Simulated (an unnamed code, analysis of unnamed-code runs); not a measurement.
# MgH2 (P4_2/mnm): V_H, q = +1

Wanted: the geometry of V_H at charge +1 in MgH2 (P4_2/mnm), and the states that it brings. We take a cell of 72 host atoms with 1 H taken out.

Method: plane-wave PAW DFT, PBE; relaxation and single points of a defect supercell at fixed charge in a uniform background, in the unnamed code.

### Step 1. The starting structure

The cell holds 71 atoms: 24 Mg and 47 H. Cell: a = 9.032 Å, b = 9.032 Å, c = 9.039 Å, α = 90.0°, β = 90.0°, γ = 90.0°. It derives from MgH2 (space group P4_2/mnm). Nearest the centre at fractional (0.402, 0.598, 0.500): Mg25 at 1.94 Å, Mg67 at 1.96 Å, Mg61 at 1.96 Å, H47 at 2.50 Å, H70 at 2.76 Å, H64 at 2.76 Å, H9 at 2.76 Å, H15 at 2.76 Å. The cell carries charge +1.

Coordinates:

```xyz
71
Lattice="9.0325 0.0000 0.0000 0.0000 9.0325 0.0000 0.0000 0.0000 9.0391" Properties=species:S:1:pos:R:3 pbc="T T T"
Mg    2.2581    2.2581    1.5065
Mg    0.0000    0.0000    0.0000
H     3.1418    3.1418    0.0000
H     3.6326    0.8836    1.5065
H     1.3745    1.3745    0.0000
H     0.8836    3.6326    1.5065
Mg    2.2581    2.2581    4.5196
Mg    0.0000    0.0000    3.0130
H     3.1418    3.1418    3.0130
H     3.6326    0.8836    4.5196
H     1.3745    1.3745    3.0130
H     0.8836    3.6326    4.5196
Mg    2.2581    2.2581    7.5326
Mg    0.0000    0.0000    6.0261
H     3.1418    3.1418    6.0261
H     3.6326    0.8836    7.5326
H     1.3745    1.3745    6.0261
H     0.8836    3.6326    7.5326
Mg    2.2581    6.7744    1.5065
Mg    0.0000    4.5162    0.0000
H     3.1418    7.6580    0.0000
H     3.6326    5.3999    1.5065
H     1.3745    5.8907    0.0000
H     0.8836    8.1489    1.5065
Mg    2.2581    6.7744    4.5196
Mg    0.0000    4.5162    3.0130
H     3.1418    7.6580    3.0130
H     1.3745    5.8907    3.0130
H     0.8836    8.1489    4.5196
Mg    2.2581    6.7744    7.5326
Mg    0.0000    4.5162    6.0261
H     3.1418    7.6580    6.0261
H     3.6326    5.3999    7.5326
H     1.3745    5.8907    6.0261
H     0.8836    8.1489    7.5326
Mg    6.7744    2.2581    1.5065
Mg    4.5162    0.0000    0.0000
H     7.6580    3.1418    0.0000
H     8.1489    0.8836    1.5065
H     5.8907    1.3745    0.0000
H     5.3999    3.6326    1.5065
Mg    6.7744    2.2581    4.5196
Mg    4.5162    0.0000    3.0130
H     7.6580    3.1418    3.0130
H     8.1489    0.8836    4.5196
H     5.8907    1.3745    3.0130
H     5.3999    3.6326    4.5196
Mg    6.7744    2.2581    7.5326
Mg    4.5162    0.0000    6.0261
H     7.6580    3.1418    6.0261
H     8.1489    0.8836    7.5326
H     5.8907    1.3745    6.0261
H     5.3999    3.6326    7.5326
Mg    6.7744    6.7744    1.5065
Mg    4.5162    4.5162    0.0000
H     7.6580    7.6580    0.0000
H     8.1489    5.3999    1.5065
H     5.8907    5.8907    0.0000
H     5.3999    8.1489    1.5065
Mg    6.7744    6.7744    4.5196
Mg    4.5162    4.5162    3.0130
H     7.6580    7.6580    3.0130
H     8.1489    5.3999    4.5196
H     5.8907    5.8907    3.0130
H     5.3999    8.1489    4.5196
Mg    6.7744    6.7744    7.5326
Mg    4.5162    4.5162    6.0261
H     7.6580    7.6580    6.0261
H     8.1489    5.3999    7.5326
H     5.8907    5.8907    6.0261
H     5.3999    8.1489    7.5326
```

Known beforehand: the electronic dielectric constant, (4.16, 4.16, 4.21), and the static one, (11.89, 11.89, 8.50), from a response run on this crystal (DFPT, PBEsol) at that run's own cell.

The cell's shortest repeat is 9.0 Å.

### Step 2. Relaxation, PBE

Random displacements of about 0.05 Å break the site symmetry at the start, so that the relaxation can reach a distorted minimum if there is one. Forces are taken at the zone centre alone. The cell holds 1 electron fewer than the neutral one, with a uniform background that keeps it neutral on the whole.

The input, qp1.relax_smeared/input.yaml:

```yaml
crystal:
  lattice:
    - [4.51624632, 0.0, 0.0]
    - [0.0, 4.51624632, 0.0]
    - [0.0, 0.0, 3.01304723]
  atoms:
    - { symbol: Mg, position: [0.5, 0.5, 0.5] }
    - { symbol: Mg, position: [0.0, 0.0, 0.0] }
    - { symbol: H, position: [0.69565655, 0.69565655, 0.0] }
    - { symbol: H, position: [0.80434345, 0.19565655, 0.5] }
    - { symbol: H, position: [0.30434345, 0.30434345, 0.0] }
    - { symbol: H, position: [0.19565655, 0.80434345, 0.5] }
  supercell: [2, 2, 3]
  defects: [{ vacancy: 27 }]
total_charge: 1
basis:
  ecutwfc: 420
  xc_grid: 2
hamiltonian:
  xc: pbe
kpoints:
  mp_grid: { grid: [1, 1, 1] }
scf:
  occupations: { method: fermi_dirac, width: 0.01 }
  max_iter: 60
output:
  forces: true
  charged_corrections: { epsilon: [4.16, 4.16, 4.21], static_epsilon: [11.89, 11.89, 8.5] }
relax:
  f_tol: 0.01
  max_steps: 80
  random_displacement: { amplitude: 0.05, seed: 7 }
checkpoint:
  write: "../qp1.relax_smeared.run"
  compress: false
  write_wavefunctions: true
  write_every: 100000
```

Launch:

```
dft run input.yaml --threads 4 --pin off --max-ram 7536MiB --backend cpu --events-out ev --progress --plain --runs-dir out
```

Numbers of over 12 decimals in the logs are rounded to 6 here.

Output:

```text
[... repeated set-up lines and file paths are left out, and long positions are rounded to six places ...]
Engine: dft, x86_64-unknown-linux-gnu
Pseudopotentials: kind: paw
Pseudopotential: Mg, paw, valence charge 10, recommended cutoff 420 eV (normal), Mg.paw
Pseudopotential: H, paw, valence charge 1, recommended cutoff 420 eV (normal), H.paw
Functional definition: PBE
  parameter kappa = 0.804
  parameter beta = 0.066725
  exchange = pbe_x(kappa = kappa, mu = beta*pi^2/3)
  correlation = pbe_c(beta = beta)
Crystal: 71 atoms, lattice volume = 737.467 Å³
Basis set: ecut = 420 eV, 14371 PW (Γ), exchange–correlation on 128×128×128 points (8 copies of the dense FFT grid, shifted against one another)
Bands: 214, of which v1, the nominal top of the filled ones, is band 143 counted from 1 (142 counted from 0)
Symmetry: 1 space group operations
k-points: 1
Non-local potential: Mg, projectors of the file, l = 0: 3, l = 1: 2, l = 2: 1
Non-local potential: H, projectors of the file, l = 0: 2, l = 1: 1
PAW form: soft (Blöchl's): semilocal exchange-correlation on the pseudo side does not see the compensation charge
PAW one-centre angular grid: Mg, 110 points (default); XC on 64 Gauss nodes
PAW one-centre angular grid: H, 110 points (default); XC on 64 Gauss nodes
Initial density: superposition of atomic densities (neutral atoms scaled as one to the charged cell's electrons: chi_scale 0, normalization atom), corrected by the library's trained network
Initial wavefunctions: pseudopotential atomic-orbital guess
Functional: x = pbe(κ = 0.804, μ = 0.219515), c = pbe(β = 0.066725)
SCF iter   1: F=—  HF=-46931.617589 eV  |F-HF|=—  |Δ(HF+E_count)|=         —  Δρ=8.60e-3  dr2=8.63e-1  ethr=1.77e-3  ⟨swp⟩=6.0  Hψ=973  notcnv=0  defer=24
preconditioner: auto → Resta (q_TF=auto, 2.330 Å⁻¹)  ε∞=2.8  [insulator: Δε(μ)=2.628 eV  Ē_g=9.894 eV  σ=0.010 eV  W_gap=1.00  n_scr=170 (ndim 8)  ℏωp=13.3 eV  f_vac=0.000  D(μ)=0.00/eV (n_scr^D=0)  ε∞_Penn≈2.8]
SCF iter   2: F=—  HF=-46931.361408 eV  |F-HF|=—  |Δ(HF+E_count)|=   2.56e-1  Δρ=4.03e-3  dr2=2.13e-1  ethr=3.02e-4  ⟨swp⟩=3.0  Hψ=252  notcnv=0  defer=67
SCF iter   3: F=—  HF=-46931.297689 eV  |F-HF|=—  |Δ(HF+E_count)|=   6.37e-2  Δρ=8.45e-4  dr2=9.00e-3  ethr=7.44e-5  ⟨swp⟩=5.0  Hψ=276  notcnv=0  defer=67
SCF iter   4: F=—  HF=-46931.297800 eV  |F-HF|=—  |Δ(HF+E_count)|=   1.11e-4  Δρ=2.22e-4  dr2=3.55e-4  ethr=3.15e-6  ⟨swp⟩=3.0  Hψ=272  notcnv=0  defer=67
SCF iter   5: F=—  HF=-46931.298260 eV  |F-HF|=—  |Δ(HF+E_count)|=   4.60e-4  Δρ=4.98e-5  dr2=2.45e-5  ethr=1.24e-7  ⟨swp⟩=2.0  Hψ=361  notcnv=0  defer=67
SCF iter   6: F=-46931.298286 eV  HF=-46931.298285 eV  |F-HF|=4.60e-7  |Δ(HF+E_count)|=   2.48e-5  Δρ=9.45e-6  dr2=6.38e-7  ethr=8.74e-10  ⟨swp⟩=4.0  Hψ=647  notcnv=0
SCF 1 converged in 6 iterations: F = -46931.298286 eV  dr2 = 6.38e-7
  greatest PAW one-centre occupation: 1.000 electrons in one spin orbital (limit 2), on the Mg atom at site 12 (counted from 0), in its partial waves of l = 0
relax step   1: F+E_penalty+E_count = -46931.29828563 eV  Δ(F+E_penalty+E_count) = +0.000e0 eV  max|allowed force component| = 1.491e0 eV/Å  Δτ_max = 0.0000 Å  (6 SCF iters, dr2 threshold 2.50e-6 eV, accepted)
[... the SCF cycles and remarks between the steps are left out from here to the last step ...]
relax step   2: F+E_penalty+E_count = -46932.31514315 eV  Δ(F+E_penalty+E_count) = -1.017e0 eV  max|allowed force component| = 2.842e-1 eV/Å  Δτ_max = 0.1944 Å  (5 SCF iters, dr2 threshold 1.00e-4 eV, accepted)
relax step   3: F+E_penalty+E_count = -46932.56112037 eV  Δ(F+E_penalty+E_count) = -2.460e-1 eV  max|allowed force component| = 6.924e-2 eV/Å  Δτ_max = 0.1695 Å  (6 SCF iters, dr2 threshold 5.05e-6 eV, accepted)
relax step   4: F+E_penalty+E_count = -46932.57105060 eV  Δ(F+E_penalty+E_count) = -9.930e-3 eV  max|allowed force component| = 6.537e-3 eV/Å  Δτ_max = 0.0349 Å  (5 SCF iters, dr2 threshold 3.00e-7 eV, accepted)
iter 1 solved again at ethr=1.44e-11 eV; its pass at ethr=3.10e-3 eV (dr2=4.13e-8 eV) is discarded
SCF iter   1: F=—  HF=-46932.571181 eV  |F-HF|=—  |Δ(HF+E_count)|=         —  Δρ=2.58e-6  dr2=4.17e-8  ethr=1.44e-11  ⟨swp⟩=2.0  Hψ=600  notcnv=0  defer=67
SCF iter   2: F=—  HF=-46932.571051 eV  |F-HF|=—  |Δ(HF+E_count)|=   1.31e-4  Δρ=1.26e-6  dr2=1.44e-8  ethr=1.44e-11  ⟨swp⟩=4.0  Hψ=612  notcnv=0
SCF iter   3: F=-46932.571051 eV  HF=-46932.571051 eV  |F-HF|=5.91e-9  |Δ(HF+E_count)|=   1.76e-8  Δρ=5.51e-7  dr2=3.61e-9  ethr=5.04e-12  ⟨swp⟩=2.0  Hψ=508  notcnv=0
SCF 5 converged in 3 iterations: F = -46932.571051 eV  dr2 = 3.61e-9
relax step   5: F+E_penalty+E_count = -46932.57105062 eV  Δ(F+E_penalty+E_count) = -1.527e-8 eV  max|allowed force component| = 6.544e-3 eV/Å  Δτ_max = 0.0000 Å  (3 SCF iters, accepted)
NSCF: frozen V_eff on 1 k-points
the band table was solved once a step of the walk had ended and its energy, with any forces and stress, was formed, with the checks that follow a solve (971 applications of the Hamiltonian). They found nothing against the state; [...]
SCF converged after 3 iterations
Free energy (F): -46932.571051 eV
Harris-Foulkes:  -46932.571051 eV  (|F-HF|=5.91e-9)
Internal energy: -46932.571051 eV  (E = F + TS)
E sigma→0 (E₀):  -46932.571051 eV
Fermi energy:    3.462087 eV
--- Per-component energies (eV) ---
  E_band       = -9025.640448
  E_kinetic    = 2477.484448
  E_local      = -41567.631504  (includes V_loc(G=0)·N_el)
  E_nonlocal   = 2349.208253
  E_hartree    = 14932.924513
  E_xc         = -1124.939458
  E_vxc        = -1451.585053  (∫ρ·V_xc dr)
  E_paw        = -7039.804408  (= ΣΔE_a)
  E_vpaw       = -698.904280  (= ΣTr[D̂ρ^β])
  E_aug_tail   = -0.060894  (compensation charges beyond the density's cutoff)
  E_ewald      = -16959.752001
  E_smearing   = -0.000000  (= −TS)
  E_closure    = 0.000000  (closes the sum)
  E_deformation_potential = 9.906736  (in the stress; not in F)
  Σ components = -46932.571051   (vs F -46932.571051, Δ=0.00e0)
--- Forces (eV/Å), atoms counted from 1 ---
  atom   1  Mg     0.00023479    -0.00159439    -0.00092741
  atom   2  Mg     0.00238516    -0.00249086     0.00021856
  [... 12 atoms left out ...]
  atom  15  H      0.00202642    -0.00016675     0.00206473
  [... 9 atoms left out ...]
  atom  25  Mg     0.00428975    -0.00571980     0.00050521
  [... 1 atom left out ...]
  atom  27  H     -0.00082551    -0.00093338     0.00062413
  atom  28  H      0.00157019     0.00047576     0.00146025
  [... 3 atoms left out ...]
  atom  32  H     -0.00079534    -0.00275071    -0.00165912
  [... 1 atom left out ...]
  atom  34  H      0.00069850     0.00158934    -0.00035883
  [... 12 atoms left out ...]
  atom  47  H     -0.00279712     0.00365121     0.00140993
  [... 13 atoms left out ...]
  atom  61  Mg    -0.00047481     0.00066549    -0.00222044
  [... 2 atoms left out ...]
  atom  64  H      0.00186605    -0.00148732    -0.00170572
  [... 2 atoms left out ...]
  atom  67  Mg     0.00095956    -0.00130134     0.00245372
  [... 4 atoms left out ...]
  max |Σ_I F_I| component: 4.02e-5 eV/Å
--- Charged-cell corrections in eV (Makov–Payne, q = +1.000 e, ε = [11.890, 11.890, 8.500]) ---
  F (periodic)     = -46932.571051  (uncorrected; the corrections below are reported, never added to it)
  E_corr1          = +0.210587  (monopole, q²α_M/2ε̄L, of the cell on which ε is isotropic)
  F Makov-Payne    = -46932.360463  (F + E_corr1; no measured alignment; for a localised charge, not one spread in a band: unchecked)
  no potential alignment in this run, which stands beside a crystal: run the host's input off dft write-host-input, and read the two finished runs by dft place-levels (neither reads a slab, a wire or a sheet, whose cell leaves a vacuum)
--- Band table (eV) ---
  k-point 0: bands = ["-72.0864", "-72.0856", "-72.0311", "-71.8464", [... 206 left out ...] "13.5816", "13.6165", "13.6379", "13.6896"]
--- Relaxed structure (5 steps of the walk, 5 accepted, 0 SCFs on fresh bases) ---
  F+E_penalty+E_count = -46932.57105062 eV   max|allowed force component| = 6.544e-3 eV/Å
  atoms:
    - { symbol: Mg, position: [0.249037, 0.249802, 0.166155] }
    - { symbol: Mg, position: [0.005848, -0.006009, -4.80034373208716e-5] }
    [... 12 atoms left out ...]
    - { symbol: H, position: [0.348578, 0.354683, 0.663899] }
    [... 9 atoms left out ...]
    - { symbol: Mg, position: [0.226567, 0.773340, 0.499944] }
    [... 1 atom left out ...]
    - { symbol: H, position: [0.351443, 0.841200, 0.340949] }
    - { symbol: H, position: [0.158606, 0.648461, 0.340898] }
    [... 3 atoms left out ...]
    - { symbol: H, position: [0.351345, 0.841399, 0.659013] }
    [... 1 atom left out ...]
    - { symbol: H, position: [0.158796, 0.648303, 0.658908] }
    [... 12 atoms left out ...]
    - { symbol: H, position: [0.590072, 0.409625, 0.499950] }
    [... 13 atoms left out ...]
    - { symbol: Mg, position: [0.518813, 0.480993, 0.316682] }
    [... 2 atoms left out ...]
    - { symbol: H, position: [0.645118, 0.651197, 0.336012] }
    [... 2 atoms left out ...]
    - { symbol: Mg, position: [0.518705, 0.481115, 0.683178] }
    [... 4 atoms left out ...]
```

Elapsed: 13 s, on 4 threads of Intel Xeon Platinum 8375C at 2.90GHz (Ice Lake), shared host; peak memory 1 GiB.

The steps of the relaxation:

```csv
step,energy less that of the first step (eV),largest force component (eV/Å)
1,0.0000,1.4908
2,-1.0169,0.2842
3,-1.2628,0.0692
4,-1.2728,0.0065
5,-1.2728,0.0065
```

The atoms that moved most (Å, from the sites as typed, ahead of the random displacement, the mean shift of all atoms taken out):

```csv
atom,dx,dy,dz,length
Mg25,-0.214,0.215,0.000,0.303
Mg61,0.168,-0.168,-0.150,0.281
Mg67,0.167,-0.167,0.150,0.279
H29,-0.116,0.113,0.000,0.162
H41,0.053,-0.054,-0.117,0.140
H53,0.053,-0.053,0.117,0.139
H47,-0.072,0.071,0.000,0.102
H34,0.057,-0.031,-0.070,0.096
```

The largest force component ends at 0.0065 eV/Å, within the tolerance of 0.01 eV/Å. The energy fell by 1.27 eV, counted from the randomly displaced start.

Neighbours of the ideal centre at the end:

```csv
atom,distance (Å)
Mg67,2.227
Mg61,2.229
Mg25,2.243
H47,2.402
H34,2.665
H27,2.666
H32,2.668
H28,2.668
H70,2.692
H64,2.692
H15,2.693
H9,2.693
```

(Part 1 of 2 ends here.)

[Logs are printed without paths, hosts, clocks, repeated set-up lines and the standing remarks that a program may print on its own settings, such as how far it seeks lower states.]

[Hosts, paths, dates, database ids (printed as entryN), source tags and the programs' standing remarks are cut or masked in the printed files.]

[A defect's name tells the site on which it was built; relaxed atoms can leave that site.]

[For some hosts the program warned that the k-mesh of the response run may be too coarse for force constants and the static dielectric constant; such warnings are not shown here.]
